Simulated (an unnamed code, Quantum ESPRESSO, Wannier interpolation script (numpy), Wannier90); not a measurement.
# Berry curvature and Hall response of TiAg, part 3 of 3

How large a transverse current does the Berry curvature of TiAg drive, and how does it follow the filling?

Quantum ESPRESSO and Wannier90; PBEsol, plane waves, spinors with spin–orbit coupling; Wannier interpolation.

So far. Step 2 (SCF on spinors): The run ends ferromagnetic, in the typed pattern.

## (9) Interpolation on dense meshes

Level of this step: Wannier interpolation of PBEsol plane-wave DFT on spinors with spin-orbit coupling, PseudoDojo norm-conserving fully relativistic potentials; rigid bands, intrinsic parts; majority spin along the axis (Wannier interpolation script (numpy)).

The Berry curvature peaks sharply where spin–orbit coupling splits states near the Fermi energy, so the sum is repeated on finer meshes, and a temperature smooths the occupation step.

A script takes Wannier90's subspace and gauge as they are, with no iterations of its own, and reads the exact spin matrices. Pairs of states closer than 0.02 eV are damped in the spin and orbital sums (the key broadening serves the optics alone). Meshes are rounded to multiples of the Wannier mesh, and the results are averaged over the point group, which imposes its zeros and equalities. The key l_leaves_out drops the listed p shells from the orbital operator. Vectors are given as (σ_yz, σ_zx, σ_xy). The axis is that of the majority spin, which the programs print as a positive magnetization (up less down electrons); the magnetic moment of electrons points against their spin, so papers that count along it give the other sign.

The input, berry.in:

```
seed = w
model = wannier90
reduce_mesh = true
fermi_energy = 15.47524
temperature = 300
threads = 2
electrons = 15
moments = 0.000 -0.000 0.755  -0.000 0.000 0.065
meshes = 20 20 16  45 45 36  70 70 56
outer_window = 7.81 55.01
frozen_window = 7.81 18.48
l_leaves_out = 2 5  # p shells of the metals
broadening = 0.2
plane = -0.0 -0.5 -0.5  0 1 0  0 0 1
plane_points = 61
node_window = 0.2
node_mesh = 14
```

Launch:

```
$ python berry.py berry.in
```

The program printed:

```text
Wannier interpolation of Berry-phase quantities

 bands 74, functions 36, k-points 100 (5 5 4), neighbours 6
 states in the outer window: 64 to 73; frozen: 19 to 24
 subspace: Omega_I = 27.0581 A^2 [...]; least singular value of the projections 1.72e-01; [...]; share on the trial orbitals 0.9944
 total spread 46.9282 A^2
   n      centre (A)                     spread (A^2)
   1    1.4510    1.4510    2.0385     2.1010
   2    1.4510    1.4510    2.0385     2.1234
   3    1.4510    1.4510    2.0385     2.1924
   4    1.4510    1.4510    2.0385     2.2353
   5    1.4510    1.4510    2.0385     2.1019
   6    1.4510    1.4510    2.0385     2.1263
[...]
sums are averaged over 16 operations of the point group (8 with time reversal)
 Fermi level of the model for 15 electrons at 300 K: 15.5385 eV (+63 meV from the typed one)
 model ready after 7 s

 anomalous Hall conductivity at the Fermi level (S/cm)
   mesh            T = 0: yz          zx          xy    |  T: yz          zx          xy       seconds   points summed
   20   20   16          0.0         0.0       118.4  |         0.0         0.0        40.5       8.0      6400
   45   45   36          0.0         0.0        37.7  |         0.0         0.0       -36.8       9.2      7500
   70   70   56          0.0         0.0       -11.3  |         0.0         0.0         3.1      34.4     28800
 mesh 20 20 16: spin Hall z:xy x:yz y:zx       8.9     289.2     142.7; orbital    2521.9    2154.0    2085.0; Nernst   0.000   0.000   0.524
 mesh 45 45 36: spin Hall z:xy x:yz y:zx     -14.9     285.7     221.7; orbital    2550.3    2080.1    2129.8; Nernst   0.000   0.000   0.103
 mesh 70 70 56: spin Hall z:xy x:yz y:zx     -16.7     277.2     189.3; orbital    2549.6    2218.1    2129.2; Nernst   0.000   0.000   0.252
 largest part removed by the averaging on the shifted mesh 20 20 16 (noise of model and mesh): ahc 3, shc 112, ohc 77

 at the Fermi level, T = 300 K: states below 15.001, density of states 2.043 /eV a cell
 anomalous Nernst conductivity yz zx xy (A/(m K)):     0.000     0.000     0.252
 plasma energies xx yy zz (eV):    5.423    5.423    5.058
 spin moment of the model (muB):    0.000    0.000    0.948
 orbital moment about the atoms (muB):   0.0000   0.0000  -0.0124
 spin Hall conductivity ((hbar/e) S/cm); rows current, columns field
   x         0.0        0.0        0.0
             0.0        0.0      277.2
             0.0     -189.3        0.0
   y         0.0        0.0     -277.2
             0.0        0.0        0.0
           189.3        0.0        0.0
   z         0.0      -16.7        0.0
            16.7        0.0        0.0
             0.0        0.0        0.0
 orbital (atom-centred) Hall conductivity ((hbar/e) S/cm); rows current, columns field
   x         0.0        0.0        0.0
             0.0        0.0     2218.1
             0.0    -2129.2        0.0
   y         0.0        0.0    -2218.1
             0.0        0.0        0.0
          2129.2        0.0        0.0
   z         0.0     2549.6        0.0
         -2549.6        0.0        0.0
             0.0        0.0        0.0
[...]
curvature map on 61 x 61 points: largest |Omega| x y z (A^2)        0.0       35.2        8.9

 touching points of neighbouring bands within 0.2 eV: 40 found (10 s; the search isn't exhaustive)
    k (fractional)              lower band  E-EF (eV)  Chern number
  -0.2383  -0.2383  -0.1853       14      -0.094 line or unresolved
  -0.0261  -0.0261  -0.0748       15       0.098 line or unresolved
   0.1668   0.4288   0.0000       15      -0.097 line or unresolved
   0.4288   0.1668   0.0000       15      -0.097 line or unresolved
   0.0137   0.0137   0.0763       15       0.089 line or unresolved
  -0.3116   0.0033   0.0000       16       0.127 line or unresolved
   0.0033  -0.3116   0.0000       16       0.127 line or unresolved
   0.3332  -0.0072   0.0000       16       0.119 line or unresolved
  -0.0072   0.3332   0.0000       16       0.119 line or unresolved
  -0.2567  -0.2928   0.0000       13       0.137 line or unresolved
   0.1581  -0.4141  -0.5000       15      -0.103 line or unresolved
  -0.4141   0.1581  -0.5000       15      -0.103 line or unresolved
   0.3086   0.2498   0.0000       13       0.124 line or unresolved
   0.2498   0.3086   0.0000       13       0.124 line or unresolved
   0.1870  -0.4172   0.1004       15       0.035 line or unresolved
  -0.4172   0.1870   0.1004       15       0.035 line or unresolved
  -0.0274   0.0274  -0.0746       15       0.100 line or unresolved
   0.0300  -0.0300  -0.0742       15       0.102 line or unresolved
   0.1651  -0.4297   0.0000       15      -0.107 line or unresolved
  -0.4297   0.1651   0.0000       15      -0.107 line or unresolved
  -0.4170   0.1627   0.0000       16       0.018 line or unresolved
   0.1627  -0.4170   0.0000       16       0.018 line or unresolved
   0.0206   0.0206  -0.0756       15       0.093 line or unresolved
   0.2486  -0.3157   0.0000       13       0.123 line or unresolved
  -0.3157   0.2486   0.0000       13       0.123 line or unresolved
  -0.1673  -0.4285   0.0000       15      -0.094 line or unresolved
  -0.4285  -0.1673   0.0000       15      -0.094 line or unresolved
  -0.2383  -0.2383   0.1853       14      -0.094 line or unresolved
  -0.0257  -0.0257   0.0749       15       0.098 line or unresolved
  -0.2491   0.3114   0.0000       13       0.123 line or unresolved
   0.3114  -0.2491   0.0000       13       0.123 line or unresolved
  -0.1870   0.4172  -0.1004       15       0.035 line or unresolved
   0.4172  -0.1870  -0.1004       15       0.035 line or unresolved
  -0.2506  -0.3060   0.0000       13       0.126 line or unresolved
  -0.3060  -0.2506   0.0000       13       0.126 line or unresolved
   0.2383  -0.2383   0.1853       14      -0.094 line or unresolved
  -0.2383   0.2383   0.1853       14      -0.094 line or unresolved
  -0.2068  -0.1916   0.0000       14       0.037 line or unresolved
  -0.1163   0.2188   0.0000       14      -0.037 line or unresolved
   0.2188  -0.1163   0.0000       14      -0.037 line or unresolved

 done after 75 s
```

It took 75 s on 2 threads of Arm Neoverse V2, shared host; peak memory 0.45 GiB; 2.2 min of CPU time.

Counting electrons on the dense mesh moves the Fermi energy by +63 meV from the typed one; the mesh and smearing of the self-consistent run and the miss of the model all enter. All sums of the script use the moved value.

The model follows the run's bands within 1.5 eV of the Fermi energy to 15 meV r.m.s. and 66 meV at worst, inside the 50 and 400 meV that were set as limits.

On the meshes from coarse to fine the Hall conductivity along the spin axis at 300 K reads 40, -37 and 3 S/cm. The value is small, and the last step changes it by about 40.

On the meshes from coarse to fine the spin Hall component z:xy at 300 K reads 9, -15 and -17 (hbar/e) S/cm. The value is small, and the last step changes it by about 2.

T = 300 K, mesh [70, 70, 56]. The anomalous Hall conductivity, xy by shift of the Fermi energy, zero at the neutral filling:

```tsv
shift of the Fermi energy (eV)	anomalous Hall conductivity, xy (S/cm)
-1.50	-88.9
-1.40	-255
-1.35	-316
-1.25	-583
-1.20	-765
-1.10	-708
-1.00	167
-0.95	445
-0.85	1073
-0.75	521
-0.70	116
-0.60	147
-0.55	164
-0.45	213
-0.35	43.9
-0.30	-20.1
-0.20	5
-0.10	7.2
-0.05	19.1
0.00	3.1
0.05	-7.7
0.10	-4.8
0.20	1.2
0.30	65.9
0.35	98
0.45	115
0.55	136
0.60	154
0.70	149
0.75	126
0.85	-324
0.95	-84.4
1.00	-51.2
1.10	-3.1
1.20	84.8
1.25	81.9
1.35	281
1.40	588
1.50	191
```

T = 300 K, mesh [70, 70, 56]. The spin Hall conductivity, z:xy by shift of the Fermi energy, zero at the neutral filling:

shift of the Fermi energy (eV), spin Hall conductivity, z:xy ((hbar/e) S/cm) and a bar from the least value:
```
    -1.50         74 ########
    -1.40        116 ##########
    -1.35        143 ###########
    -1.25        284 #################
    -1.20        398 ######################
    -1.10        522 ############################
    -1.00        356 ####################
    -0.95        393 ######################
    -0.85        574 ##############################
    -0.75        428 #######################
    -0.70        282 #################
    -0.60        207 ##############
    -0.55        203 #############
    -0.45        148 ###########
    -0.35        104 #########
    -0.30         61 #######
    -0.20         28 ######
    -0.10          6 #####
    -0.05         -3 ####
     0.00        -17 ####
     0.05        -29 ###
     0.10        -38 ###
     0.20        -46 ##
     0.30        -39 ###
     0.35        -28 ###
     0.45        -32 ###
     0.55        -35 ###
     0.60        -36 ###
     0.70        -34 ###
     0.75        -20 ###
     0.85         44 ######
     0.95        -20 ###
     1.00        -46 ##
     1.10        -96 
     1.20        -89 
     1.25        -47 ##
     1.35        -27 ###
     1.40        -26 ###
     1.50         -6 ####
```

Sign(Ω) log10(1 + |Ω|/Å²), Ω along z of the filled states over k along [0.0, 1.0, 0.0] and k along [0.0, 0.0, 1.0].

Values, 12 rows by 16 columns, each cell a mean:
```
-0.09  0.01  0.00  0.00  0.00 -0.01  0.00  0.00  0.00  0.00 -0.01  0.00  0.00  0.00  0.01 -0.09
-0.07 -0.02  0.01  0.00  0.00  0.00  0.00  0.00  0.00  0.00  0.00  0.00  0.00  0.01 -0.02 -0.07
-0.03 -0.02  0.02  0.01  0.00  0.00  0.00  0.00  0.00  0.00  0.00  0.00  0.01  0.02 -0.02 -0.03
-0.07 -0.02  0.03  0.03  0.02  0.00  0.00  0.00  0.00  0.00  0.00  0.02  0.03  0.03 -0.02 -0.07
 0.11  0.03  0.02  0.04  0.04  0.01  0.00  0.00  0.00  0.00  0.01  0.04  0.04  0.02  0.03  0.11
 0.16  0.22  0.00  0.13  0.11  0.00  0.00  0.00  0.00  0.00  0.00  0.11  0.13  0.00  0.22  0.16
 0.16  0.22  0.00  0.13  0.11  0.00  0.00  0.00  0.00  0.00  0.00  0.11  0.13  0.00  0.22  0.16
 0.11  0.03  0.02  0.04  0.04  0.01  0.00  0.00  0.00  0.00  0.01  0.04  0.04  0.02  0.03  0.11
-0.07 -0.02  0.03  0.03  0.02  0.00  0.00  0.00  0.00  0.00  0.00  0.02  0.03  0.03 -0.02 -0.07
-0.03 -0.02  0.02  0.01  0.00  0.00  0.00  0.00  0.00  0.00  0.00  0.00  0.01  0.02 -0.02 -0.03
-0.07 -0.02  0.01  0.00  0.00  0.00  0.00  0.00  0.00  0.00  0.00  0.00  0.00  0.01 -0.02 -0.07
-0.09  0.01  0.00  0.00  0.00 -0.01  0.00  0.00  0.00  0.00 -0.01  0.00  0.00  0.00  0.01 -0.09
```
Columns: k along [0.0, 1.0, 0.0] from -0.5 to 0.5; rows upwards: k along [0.0, 0.0, 1.0] from -0.5 to 0.5.

Touching points found near the Fermi energy:

```tsv
k1	k2	k3	lower band of the model	E - EF (eV)	Chern number (0: line or unresolved)
-0.2383	-0.2383	-0.1853	14	-0.094	0
-0.0261	-0.0261	-0.0748	15	0.098	0
0.1668	0.4288	0	15	-0.097	0
0.4288	0.1668	0	15	-0.097	0
0.0137	0.0137	0.0763	15	0.089	0
-0.3116	0.0033	0	16	0.127	0
0.0033	-0.3116	0	16	0.127	0
0.3332	-0.0072	0	16	0.119	0
-0.0072	0.3332	0	16	0.119	0
-0.2567	-0.2928	0	13	0.137	0
0.1581	-0.4141	-0.5	15	-0.103	0
-0.4141	0.1581	-0.5	15	-0.103	0
0.3086	0.2498	0	13	0.124	0
0.2498	0.3086	0	13	0.124	0
0.187	-0.4172	0.1004	15	0.035	0
-0.4172	0.187	0.1004	15	0.035	0
-0.0274	0.0274	-0.0746	15	0.1	0
0.03	-0.03	-0.0742	15	0.102	0
0.1651	-0.4297	0	15	-0.107	0
-0.4297	0.1651	0	15	-0.107	0
-0.417	0.1627	0	16	0.018	0
0.1627	-0.417	0	16	0.018	0
0.0206	0.0206	-0.0756	15	0.093	0
0.2486	-0.3157	0	13	0.123	0
-0.3157	0.2486	0	13	0.123	0
-0.1673	-0.4285	0	15	-0.094	0
-0.4285	-0.1673	0	15	-0.094	0
-0.2383	-0.2383	0.1853	14	-0.094	0
-0.0257	-0.0257	0.0749	15	0.098	0
-0.2491	0.3114	0	13	0.123	0
0.3114	-0.2491	0	13	0.123	0
-0.187	0.4172	-0.1004	15	0.035	0
0.4172	-0.187	-0.1004	15	0.035	0
-0.2506	-0.306	0	13	0.126	0
-0.306	-0.2506	0	13	0.126	0
0.2383	-0.2383	0.1853	14	-0.094	0
-0.2383	0.2383	0.1853	14	-0.094	0
-0.2068	-0.1916	0	14	0.037	0
-0.1163	0.2188	0	14	-0.037	0
0.2188	-0.1163	0	14	-0.037	0
```

## (10) Spin Hall conductivity by postw90

postw90 gives one component by its own formula, as a check of size and sign.

The input, w.win:

```
(the same file with)
berry = true
berry_task = shc
shc_method = qiao
berry_kmesh = 15 15 12
shc_alpha = 2
shc_beta = 3
shc_gamma = 1
kubo_adpt_smr = false
kubo_smr_fixed_en_width = 0.02
fermi_energy_min = 14.4752
fermi_energy_max = 16.4752
fermi_energy_step = 0.1
```

Launch:

```
$ OMP_NUM_THREADS=1 mpirun -n 2 postw90.x w > shc.out
```

The program printed:

```text
[excerpt: banners, tables of k-points and intermediate centres left out]
                                    SYSTEM
                                    ------
                              Lattice Vectors (Ang)
                    a_1     2.902000   0.000000   0.000000
                    a_2     0.000000   2.902000   0.000000
                    a_3     0.000000   0.000000   4.077000
                   Unit Cell Volume:      34.33488  (Ang^3)
                        Reciprocal-Space Vectors (Ang^-1)
                    b_1     2.165122   0.000000   0.000000
                    b_2     0.000000   2.165122   0.000000
                    b_3     0.000000   0.000000   1.541130
 *----------------------------------------------------------------------------*
 |   Site       Fractional Coordinate          Cartesian Coordinate (Ang)     |
 +----------------------------------------------------------------------------+
 | ti   1   0.50000   0.50000   0.50000   |    1.45100   1.45100   2.03850    |
 | ag   1   0.00000   0.00000   0.00000   |    0.00000   0.00000   0.00000    |
 *----------------------------------------------------------------------------*
 *-------------------------------- POSTW90 -----------------------------------*
 |  Number of Wannier Functions               :                36             |
 |  Number of electrons per state             :                 1             |
 |  Scissor shift applied to conduction bands :             0.000             |
 |  Number of valence bands                   :       not defined             |
 |  Fermi energy     :      21 steps from   14.475 to   16.475 eV             |
 |  Output verbosity (1=low, 5=high)          :                 1             |
 |  Timing Level (1=low, 5=high)              :                 1             |
[... cut ...]
 +----------------------------------------------------------------------------+
 | Completeness relation is fully satisfied [Eq. (B1), PRB 56, 12847 (1997)]  |
 +----------------------------------------------------------------------------+
 |                  b_k Vectors (Ang^-1) and Weights (Ang^2)                  |
 |                  ----------------------------------------                  |
 |            No.         b_k(x)      b_k(y)      b_k(z)        w_b           |
 |            ---        --------------------------------     --------        |
 +----------------------------------------------------------------------------+
 |                           b_k Directions (Ang^-1)                          |
 |                           -----------------------                          |
 |            No.           x           y           z                         |
 |            ---        --------------------------------                     |
 +----------------------------------------------------------------------------+
 Reading restart information from file w.chk :
 written on   at 21:00:02 ... done
 Reading overlaps from w.mmn in get_AA_R
 Reading spin matrices from w.spn in get_SS_R : Created
 Reading spin matrices from w.spn in get_SHC_R : Created
 Reading overlaps from w.mmn in get_SHC_R
 Properties calculated in module  b e r r y
   * Spin Hall Conductivity
     Qiao's SHC (Phys.Rev.B 98.214402)
     Fermi energy scan
 Calculation started
 Interpolation grid: 15 15 12
 Using fixed smearing
       fixed smearing width    0.020 eV
 Output data files related to Spin Hall conductivity:
   * w-shc-fermiscan.dat
 All done: postw90 exiting
```

The component asked for, x:yz, has its spin off the axis of the moments.

T = 0 K, mesh [15, 15, 12]. The spin Hall conductivity, x:yz by shift of the Fermi energy, zero at the Fermi energy typed for the model:

```tsv
shift of the Fermi energy (eV)	spin Hall conductivity, x:yz ((hbar/e) S/cm)
-1.000	83.6
-0.900	64.2
-0.800	-26.8
-0.700	161
-0.600	37.5
-0.500	144
-0.400	1988
-0.300	796
-0.200	151
-0.100	59.4
0.000	-104
0.100	33.3
0.200	405
0.300	-54.6
0.400	529
0.500	150
0.600	150
0.700	186
0.800	24.7
0.900	10.5
1.000	26.9
```

The scan is centred on the Fermi energy typed for the model. At zero temperature and on this coarse mesh it is a rough check: at zero shift it gives -104, and the dense sum at 300 K gave 277 for this component, at a Fermi energy moved by +63 meV.

## (11) Outcome

```json
{
 "state": "ferromagnetic",
 "anomalous Hall conductivity at 300 K (yz, zx, xy)": "0, 0, 3 S/cm",
 "anomalous Nernst conductivity at 300 K": "0, 0, 0.25 A/(m K), in doubt",
 "spin Hall conductivity z:xy (spin:current,field) at 300 K": "-17 (hbar/e) S/cm",
 "Wannier functions": "36, miss along the path 15 meV r.m.s. near the Fermi energy"
}
```

**Reading.** At 300 K the intrinsic Hall conductivity along the spin axis is 3 S/cm (in doubt, see below). The spin Hall conductivity z:xy is -17 (hbar/e) S/cm (in doubt, see below). In doubt: the Hall value (not converged in the mesh), the Nernst value (not converged in the mesh) and the spin Hall value (its sign changes between the meshes; on the coarsest mesh the averaging over the point group removed a part that isn't small against it). A shift of the Fermi energy by ±0.1 eV moves the largest component between -7.7 and 19.1 S/cm, so doping, disorder or another functional can change it much. The curvature on the map reaches about 8.9 Å². In the results only the spin Hall component with the spin along the moments is given; where spin–orbit splittings are small, it also hangs on the damping of close pairs (0.02 eV here). Only the intrinsic part is computed; wherever there are carriers, scattering adds side-jump and skew parts of either sign. The typed magnetic state was kept; it was not shown to be the lowest, and a real sample may order otherwise.

[Logs and program files are shortened in this print: banners, set-up blocks, solver, clock and traceback lines can be left out without a mark of their own.]

[Logs are printed without paths, hosts, clocks, repeated set-up lines and the standing remarks that a program may print on its own settings, such as how far it seeks lower states.]

[Hosts, paths, dates, database ids (printed as entryN), source tags and the programs' standing remarks are cut or masked in the printed files.]

[Where a cell is said to come from a database of computed structures, the database is the Materials Project.]

[Lattice constants of own cells that a recipe calls measured were typed without a cited source.]

[This study's Quantum ESPRESSO runs used version 7.5.]
